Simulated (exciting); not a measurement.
# KPF6: the P L₂,₃ edge from the Bethe–Salpeter equation

Aim: the P L₂,₃ absorption edge of KPF6 with the electron–hole interaction treated explicitly, and what each term of the kernel does.

Method: X-ray absorption, core-level Bethe-Salpeter equation, exchange and statically screened direct term, Tamm-Dancoff, all-electron LAPW+lo PBEsol, in exciting sodium.

## (1) The structure

It takes space group R-3 (No. 148, trigonal). The conventional cell has a = 7.119 Å, b = 7.119 Å, c = 6.983 Å, α = 90.00°, β = 90.00°, γ = 120.00°. K has 12 F at 2.82 to 2.87 Å nearest. Nearest to P lie 6 F at 1.62 Å. Nearest to F lie 1 P at 1.62 Å and 2 K at 2.82 to 2.87 Å. Farther neighbours and most contacts between anions are not listed.

Structure file:

```
K P F
1.0
     3.55926    2.05494    2.32759
    -3.55926    2.05494    2.32759
     0.00000   -4.10988    2.32759
K P F
1 1 6
Direct
  0.50000 0.50000 0.50000
  0.00000 0.00000 0.00000
  0.92281 0.21813 0.26351
  0.73649 0.07719 0.78187
  0.78187 0.73649 0.07719
  0.07719 0.78187 0.73649
  0.21813 0.26351 0.92281
  0.26351 0.92281 0.21813
```

Differences between curves are given as r.m.s. difference over r.m.s. height.

## (2) Ground state

The species files are the program's own, with muffin-tin radii set in the input.

Contents of input.xml:

```
<input>
  <title>KPF6</title>
  <structure speciespath="." autormt="false" epslat="1.0e-5">
    <crystal>
      <basevect>6.7260277932 3.8832739570 4.3985166213</basevect>
      <basevect>-6.7260277932 3.8832739570 4.3985166213</basevect>
      <basevect>0.0000000000 -7.7665479139 4.3985166213</basevect>
    </crystal>
    <species speciesfile="K.xml" rmt="1.892">
      <atom coord="0.5000000000 0.5000000000 0.5000000000"/>
    </species>
    <species speciesfile="P.xml" rmt="1.720">
      <atom coord="0.0000000000 0.0000000000 0.0000000000"/>
    </species>
    <species speciesfile="F.xml" rmt="1.247">
      <atom coord="0.9228094800 0.2181274100 0.2635085200"/>
      <atom coord="0.7364914800 0.0771905200 0.7818725900"/>
      <atom coord="0.7818725900 0.7364914800 0.0771905200"/>
      <atom coord="0.0771905200 0.7818725900 0.7364914800"/>
      <atom coord="0.2181274100 0.2635085200 0.9228094800"/>
      <atom coord="0.2635085200 0.9228094800 0.2181274100"/>
    </species>
  </structure>
  <groundstate do="fromscratch" xctype="GGA_PBE_SOL" ngridk="3 3 3" rgkmax="6.5" gmaxvr="15" nempty="8" swidth="0.001" maxscl="100" epsengy="1e-5"/>
</input>
```

Command:

```
$ OMP_NUM_THREADS=1 mpirun -n 2 exciting
```

Numbers of over 12 decimals in the logs are rounded to 6 here.

The program printed:

```text
EXCITING SODIUM started
********************************************************************************
* Ground-state run starting from atomic densities                              *
********************************************************************************
+ Starting initialization                                                      +
[... lattice and species ...]
 Spin treatment                             :    spin-unpolarised
 Number of Bravais lattice symmetries       :      12
[...]
+ Self-consistent loop stopped                                                 +
 STATE.OUT is written
********************************************************************************
* Groundstate module stopped                                                   *
********************************************************************************
 Total time spent (seconds)                 :       364.56
- CAUTION! Warnings have been written in file WARNING.OUT !                    -
| EXCITING SODIUM stopped                                                      =
[key lines of the parts left out:]
Total energy                               :     -1540.77993871
Fermi energy                               :         0.12414861
```

It took 6.1 min on 2 MPI ranks of Intel Xeon Platinum 8488C (Sapphire Rapids), shared host.

The warnings file holds hints only, no warning.

The mesh shows a gap of 7.53 eV. Core levels (Dirac, from the valence top):

```tsv
atom	level	energy (eV)
K	1s1/2	-3506.8
K	2s1/2	-342.8
K	2p1/2	-271.8
K	2p3/2	-268.9
P	1s1/2	-2075.7
P	2s1/2	-168.3
P	2p1/2	-119.8
P	2p3/2	-118.8
F	1s1/2	-650.2
```

## (3) A richer basis for the empty states

Each species file gets more local orbitals, built from u and its energy derivative at 0.15 Ha and u at 0.9 Ha.

input.xml is that of step 2.

Contents of SPECIES.xml, added lines:

```
<lo l="L">  <!-- L = 0, 1, 2 -->
  <wf matchingOrder="0" trialEnergy="0.1500" searchE="false"/>
  <wf matchingOrder="1" trialEnergy="0.1500" searchE="false"/>
  <wf matchingOrder="0" trialEnergy="0.9000" searchE="false"/>
</lo>
```

Command:

```
$ OMP_NUM_THREADS=1 mpirun -n 2 exciting
```

The program printed:

```text
EXCITING SODIUM started
********************************************************************************
* Ground-state run starting from atomic densities                              *
********************************************************************************
+ Starting initialization                                                      +
[... lattice and species ...]
 Spin treatment                             :    spin-unpolarised
 Number of Bravais lattice symmetries       :      12
[...]
+ Self-consistent loop stopped                                                 +
 STATE.OUT is written
********************************************************************************
* Groundstate module stopped                                                   *
********************************************************************************
 Total time spent (seconds)                 :       517.25
- CAUTION! Warnings have been written in file WARNING.OUT !                    -
| EXCITING SODIUM stopped                                                      =
[key lines of the parts left out:]
Total energy                               :     -1540.78194610
Fermi energy                               :         0.12458898
```

The job ended after 8.7 min (2 MPI ranks).

Against the first ground state the total energy moves by -7 meV an atom and the gap by 0.00 eV.

## (4) Screening, kernels and BSE for P atom 2

The absorber has 6 F at 1.62 Å (octahedral, site symmetry -3).

Changes to input.xml since step 3:

```diff
@@ -23,3 +23,19 @@
   </structure>
-  <groundstate do="fromscratch" xctype="GGA_PBE_SOL" ngridk="3 3 3" rgkmax="6.5" gmaxvr="15" nempty="8" swidth="0.001" maxscl="100" epsengy="1e-5"/>
+  <groundstate do="skip" xctype="GGA_PBE_SOL" ngridk="3 3 3" rgkmax="6.5" gmaxvr="15" nempty="8" swidth="0.001" maxscl="100" epsengy="1e-5"/>
+  <xs xstype="BSE" ngridk="2 2 2" ngridq="2 2 2" vkloff="0.097 0.273 0.493" rgkmax="6.5" nempty="44" gqmax="3" lmaxapwwf="5" lmaxemat="3" broad="0.01654" tevout="true">
+    <energywindow intv="4.200 5.851" points="449"/>
+    <screening screentype="full" nempty="70"/>
+    <BSE xas="true" xasspecies="2" xasatom="1" xasedge="L23" bsetype="singlet" nstlxas="1 40"/>
+    <qpointset>
+      <qpoint>0 0 0</qpoint>
+    </qpointset>
+    <plan>
+      <doonly task="xsgeneigvec"/>
+      <doonly task="writepmatxs"/>
+      <doonly task="scrgeneigvec"/>
+      <doonly task="scrwritepmat"/>
+      <doonly task="screen"/>
+      <doonly task="scrcoulint"/>
+    </plan>
+  </xs>
 </input>
```

Contents of input.xml for the exchange start (cutoff and plan only):

```
  gqmax="2.5"
  <plan>
    <doonly task="exccoulint"/>
  </plan>
```

Contents of input.xml for the last start (plan only):

```
  <plan>
    <doonly task="bse"/>
  </plan>
```

Command:

```
$ OMP_NUM_THREADS=1 mpirun -n 2 exciting
$ OMP_NUM_THREADS=1 mpirun -n 2 exciting
$ OMP_NUM_THREADS=2 exciting
```

The program printed:

```text
| EXCITING SODIUM started for task xsgeneigvec ( 301)                          =
One-shot GS runs for BSE calculations
One-shot GS runs for k+qmt/2 grids
Info(xsgeneigvec): Generating eigenvectors for Q-point      1
Info(xsgeneigvec): Generation of eigenvectors finished
| EXCITING SODIUM started for task writepmatxs ( 320)                          =
Info(writepmatxs): Momentum matrix elements finished
| EXCITING SODIUM started for task scrgeneigvec ( 401)                         =
One-shot GS runs for BSE calculations
One-shot GS runs for k+qmt/2 grids
[...]
Info(setup_bse_block): Setting up RR part of hamiltonian
Info(setup_bse_block): Singlet spin state
Info(bse): Diagonalizing RR Hamiltonian (TDA)
Info(bse): Invoking Lapack routine ZHEEVR
      1920 eigen solutions found in the interval:
         i1=       1 i2=    1920
Info(bse): Writing excition energies and oscillator strengths to text file.
Info(makespectrum_dist): Making spectrum using formula for coupling with time reversed AR basis.
Info(makespectrum_dist): Using formalism for vanishing momentum transfer.
Info(writederived): Writing quantities derived from the macroscopic dielectric function.
Info(bselauncher): Spectrum finished for iqmt=  1
Info(bselauncher): All done for BSE type singlet
```

It took 15 min on 2 MPI ranks.

Wall time by task: xsgeneigvec 23 s, writepmatxs 6.5 s, scrgeneigvec 21 s, scrwritepmat 6.8 s, screen 57 s, scrcoulint 60 s, exccoulint 12 min, bse 5.4 s.

The P L₂,₃ spectrum of P atom 2 (energy from the Kohn–Sham onset, core level to the lowest empty state found on the meshes used, 126.29 eV; the ground-state mesh sets it, and the shifted mesh has its lowest transition 0.73 eV above it; Im ε scaled to the maximum of the singlet run; cut below the end of the band set):

```tsv
E (eV)	isotropic	ε ⊥ c	ε ∥ c
-8.5	0.01	0.01	0.01
-8.0	0.02	0.02	0.02
-7.5	0.03	0.03	0.03
-7.0	0.05	0.05	0.05
-6.5	0.11	0.11	0.10
-6.0	0.29	0.29	0.28
-5.5	0.32	0.32	0.32
-5.0	0.25	0.25	0.25
-4.5	0.15	0.16	0.15
-4.0	0.07	0.07	0.07
-3.5	0.04	0.04	0.04
-3.0	0.03	0.03	0.03
-2.5	0.02	0.02	0.02
-2.0	0.02	0.02	0.02
-1.5	0.02	0.02	0.02
-1.0	0.03	0.03	0.02
-0.5	0.03	0.03	0.03
0.0	0.03	0.03	0.03
0.5	0.04	0.04	0.04
1.0	0.06	0.06	0.06
1.5	0.09	0.09	0.09
2.0	0.12	0.12	0.12
2.5	0.16	0.15	0.17
3.0	0.25	0.23	0.27
3.5	0.44	0.42	0.49
4.0	0.87	0.86	0.88
4.5	0.93	0.94	0.90
5.0	0.75	0.75	0.76
5.5	0.51	0.51	0.50
6.0	0.30	0.30	0.30
6.5	0.19	0.19	0.18
7.0	0.14	0.14	0.12
7.5	0.11	0.12	0.09
8.0	0.09	0.10	0.08
8.5	0.08	0.08	0.08
9.0	0.08	0.08	0.08
9.5	0.07	0.07	0.07
10.0	0.08	0.08	0.07
10.5	0.08	0.08	0.08
11.0	0.08	0.08	0.07
11.5	0.07	0.08	0.07
12.0	0.07	0.07	0.06
12.5	0.07	0.07	0.07
13.0	0.07	0.07	0.07
13.5	0.08	0.08	0.09
14.0	0.09	0.09	0.10
14.5	0.10	0.09	0.12
15.0	0.11	0.11	0.13
15.5	0.13	0.12	0.14
16.0	0.16	0.16	0.17
16.5	0.24	0.24	0.25
17.0	0.26	0.26	0.26
17.5	0.28	0.28	0.28
18.0	0.27	0.28	0.25
18.5	0.26	0.27	0.23
19.0	0.24	0.25	0.22
19.5	0.20	0.21	0.19
```

Maxima (height): -5.7 eV (0.38), 4.3 eV (1.00) and 17.4 eV (0.28).

The Hamiltonian has 1920 rows. The lowest groups of eigenvalues and the brightest ones, on the scale above (the program counts from the shifted mesh's onset, 0.73 eV higher). Core spinors bring spin-forbidden partners, so dark means forbidden by spin or by symmetry, and the shifted mesh splits states that symmetry would keep together:

```tsv
energy (eV)	states within 10 meV	relative strength
-5.779	2	0.32
-5.758	1	0.66
-5.746	1	1.00
-4.854	1	0.35
-4.843	1	0.67
-1.675	1	dark
4.166	2	0.52
4.331	2	0.46
4.350	2	0.55
5.251	2	0.47
```

## (5) Independent particles

Changes to input.xml since step 4:

```diff
@@ -27,3 +27,3 @@
     <screening screentype="full" nempty="70"/>
-    <BSE xas="true" xasspecies="2" xasatom="1" xasedge="L23" bsetype="singlet" nstlxas="1 40"/>
+    <BSE xas="true" xasspecies="2" xasatom="1" xasedge="L23" bsetype="IP" nstlxas="1 40"/>
     <qpointset>
@@ -32,8 +32,3 @@
     <plan>
-      <doonly task="xsgeneigvec"/>
-      <doonly task="writepmatxs"/>
-      <doonly task="scrgeneigvec"/>
-      <doonly task="scrwritepmat"/>
-      <doonly task="screen"/>
-      <doonly task="scrcoulint"/>
+      <doonly task="bse"/>
     </plan>
```

Command:

```
$ OMP_NUM_THREADS=2 exciting
```

The program printed:

```text
| EXCITING SODIUM started for task bse ( 445)                                  =
Info(bselauncher): Init time:    0.868273
Info(bselauncher): Setting up and diagonalizing BSE Hamiltonian.
Info(bselauncher): Using momentum transfer vectors from list :   1 to  1
Info(bselauncher): Distributing qmt-points over   1 processes.
Info(bselauncher): BSE type: IP
Info(bselauncher): Momentum transfer list index: iqmt=  1
Info(bselauncher): Momentum transfer: vqmtl=   0.000   0.000   0.000
Info(bse): Inspecting occupations...
Info(setranges_modxs): Number of non-reduced k-points:        8
[...]
highest unoccupied state:  68
  Opening gap with a scissor of:      0.000/H      0.000/eV
Info(select_transitions): Number of participating transitions:    1920
Info(bse): Selecting transitions...
Info(bse):bsegap (eV):   127.025577
Info(bse): IP requested, nothing much to do
Info(bse): Writing excition energies and oscillator strengths to text file.
Info(makespectrum_dist): Making spectrum using formula for coupling with time reversed AR basis.
Info(makespectrum_dist): Using formalism for vanishing momentum transfer.
Info(writederived): Writing quantities derived from the macroscopic dielectric function.
Info(bselauncher): Spectrum finished for iqmt=  1
Info(bselauncher): All done for BSE type IP
```

The job ended after 3 s (2 threads).

Maxima (height): 1.8 eV (0.22) and 10.8 eV (0.68). The spectrum differs from the singlet run by 102 % r.m.s. Moving the earlier curve by +6.5 eV leaves 35 %. The highest maximum lies at 10.8 eV (0.68), against 4.3 eV (1.00).

## (6) Exchange alone

Changes to input.xml since step 5:

```diff
@@ -27,3 +27,3 @@
     <screening screentype="full" nempty="70"/>
-    <BSE xas="true" xasspecies="2" xasatom="1" xasedge="L23" bsetype="IP" nstlxas="1 40"/>
+    <BSE xas="true" xasspecies="2" xasatom="1" xasedge="L23" bsetype="RPA" nstlxas="1 40"/>
     <qpointset>
```

Command:

```
$ OMP_NUM_THREADS=2 exciting
```

The program printed:

```text
| EXCITING SODIUM started for task bse ( 445)                                  =
Info(bselauncher): Init time:    0.849247
Info(bselauncher): Setting up and diagonalizing BSE Hamiltonian.
Info(bselauncher): Using momentum transfer vectors from list :   1 to  1
Info(bselauncher): Distributing qmt-points over   1 processes.
Info(bselauncher): BSE type: RPA
Info(bselauncher): Momentum transfer list index: iqmt=  1
Info(bselauncher): Momentum transfer: vqmtl=   0.000   0.000   0.000
Info(bse): Inspecting occupations...
Info(setranges_modxs): Number of non-reduced k-points:        8
[...]
Info(setup_bse_block): Setting up RR part of hamiltonian
Info(setup_bse_block): Using RPA approximation
Info(bse): Diagonalizing RR Hamiltonian (TDA)
Info(bse): Invoking Lapack routine ZHEEVR
      1920 eigen solutions found in the interval:
         i1=       1 i2=    1920
Info(bse): Writing excition energies and oscillator strengths to text file.
Info(makespectrum_dist): Making spectrum using formula for coupling with time reversed AR basis.
Info(makespectrum_dist): Using formalism for vanishing momentum transfer.
Info(writederived): Writing quantities derived from the macroscopic dielectric function.
Info(bselauncher): Spectrum finished for iqmt=  1
Info(bselauncher): All done for BSE type RPA
```

Run time: 6 s. Hardware: 2 threads.

Maxima (height): 1.8 eV (0.21) and 11.1 eV (0.65). Against the independent-particle run the r.m.s. difference is 11 %. The highest maximum lies at 11.1 eV (0.65), against 10.8 eV (0.68).

## (7) Direct term alone

Changes to input.xml since step 6:

```diff
@@ -27,3 +27,3 @@
     <screening screentype="full" nempty="70"/>
-    <BSE xas="true" xasspecies="2" xasatom="1" xasedge="L23" bsetype="RPA" nstlxas="1 40"/>
+    <BSE xas="true" xasspecies="2" xasatom="1" xasedge="L23" bsetype="triplet" nstlxas="1 40"/>
     <qpointset>
```

Command:

```
$ OMP_NUM_THREADS=2 exciting
```

The program printed:

```text
| EXCITING SODIUM started for task bse ( 445)                                  =
Info(bselauncher): Init time:    0.845382
Info(bselauncher): Setting up and diagonalizing BSE Hamiltonian.
Info(bselauncher): Using momentum transfer vectors from list :   1 to  1
Info(bselauncher): Distributing qmt-points over   1 processes.
Info(bselauncher): BSE type: triplet
Info(bselauncher): Momentum transfer list index: iqmt=  1
Info(bselauncher): Momentum transfer: vqmtl=   0.000   0.000   0.000
Info(bse): Inspecting occupations...
[...]
Info(setup_bse_block): Setting up RR part of hamiltonian
Info(setup_bse_block): Triplet spin state
Info(bse): Diagonalizing RR Hamiltonian (TDA)
Info(bse): Invoking Lapack routine ZHEEVR
      1920 eigen solutions found in the interval:
         i1=       1 i2=    1920
Info(bse): Writing excition energies and oscillator strengths to text file.
Info(makespectrum_dist): Making spectrum using formula for coupling with time reversed AR basis.
Info(makespectrum_dist): Using formalism for vanishing momentum transfer.
Info(writederived): Writing quantities derived from the macroscopic dielectric function.
Info(bselauncher): Spectrum finished for iqmt=  1
Info(bselauncher): All done for BSE type triplet
```

Run time: 6 s. Hardware: 2 threads.

Maxima (height): -5.8 eV (0.40), 4.1 eV (1.08) and 17.4 eV (0.27). The spectrum differs from the singlet run by 17 % r.m.s. Moving the earlier curve by -0.2 eV leaves 8 %. The highest maximum lies at 4.1 eV (1.08), against 4.3 eV (1.00).

(Continued in part 2 of 2.)

[Banner, clock and machine lines of the logs are left out without a mark of their own.]

[Logs are printed without paths, hosts, clocks, repeated set-up lines and the standing remarks that a program may print on its own settings, such as how far it seeks lower states.]

[Hosts, paths, dates, database ids (printed as entryN), source tags and the programs' standing remarks are cut or masked in the printed files.]
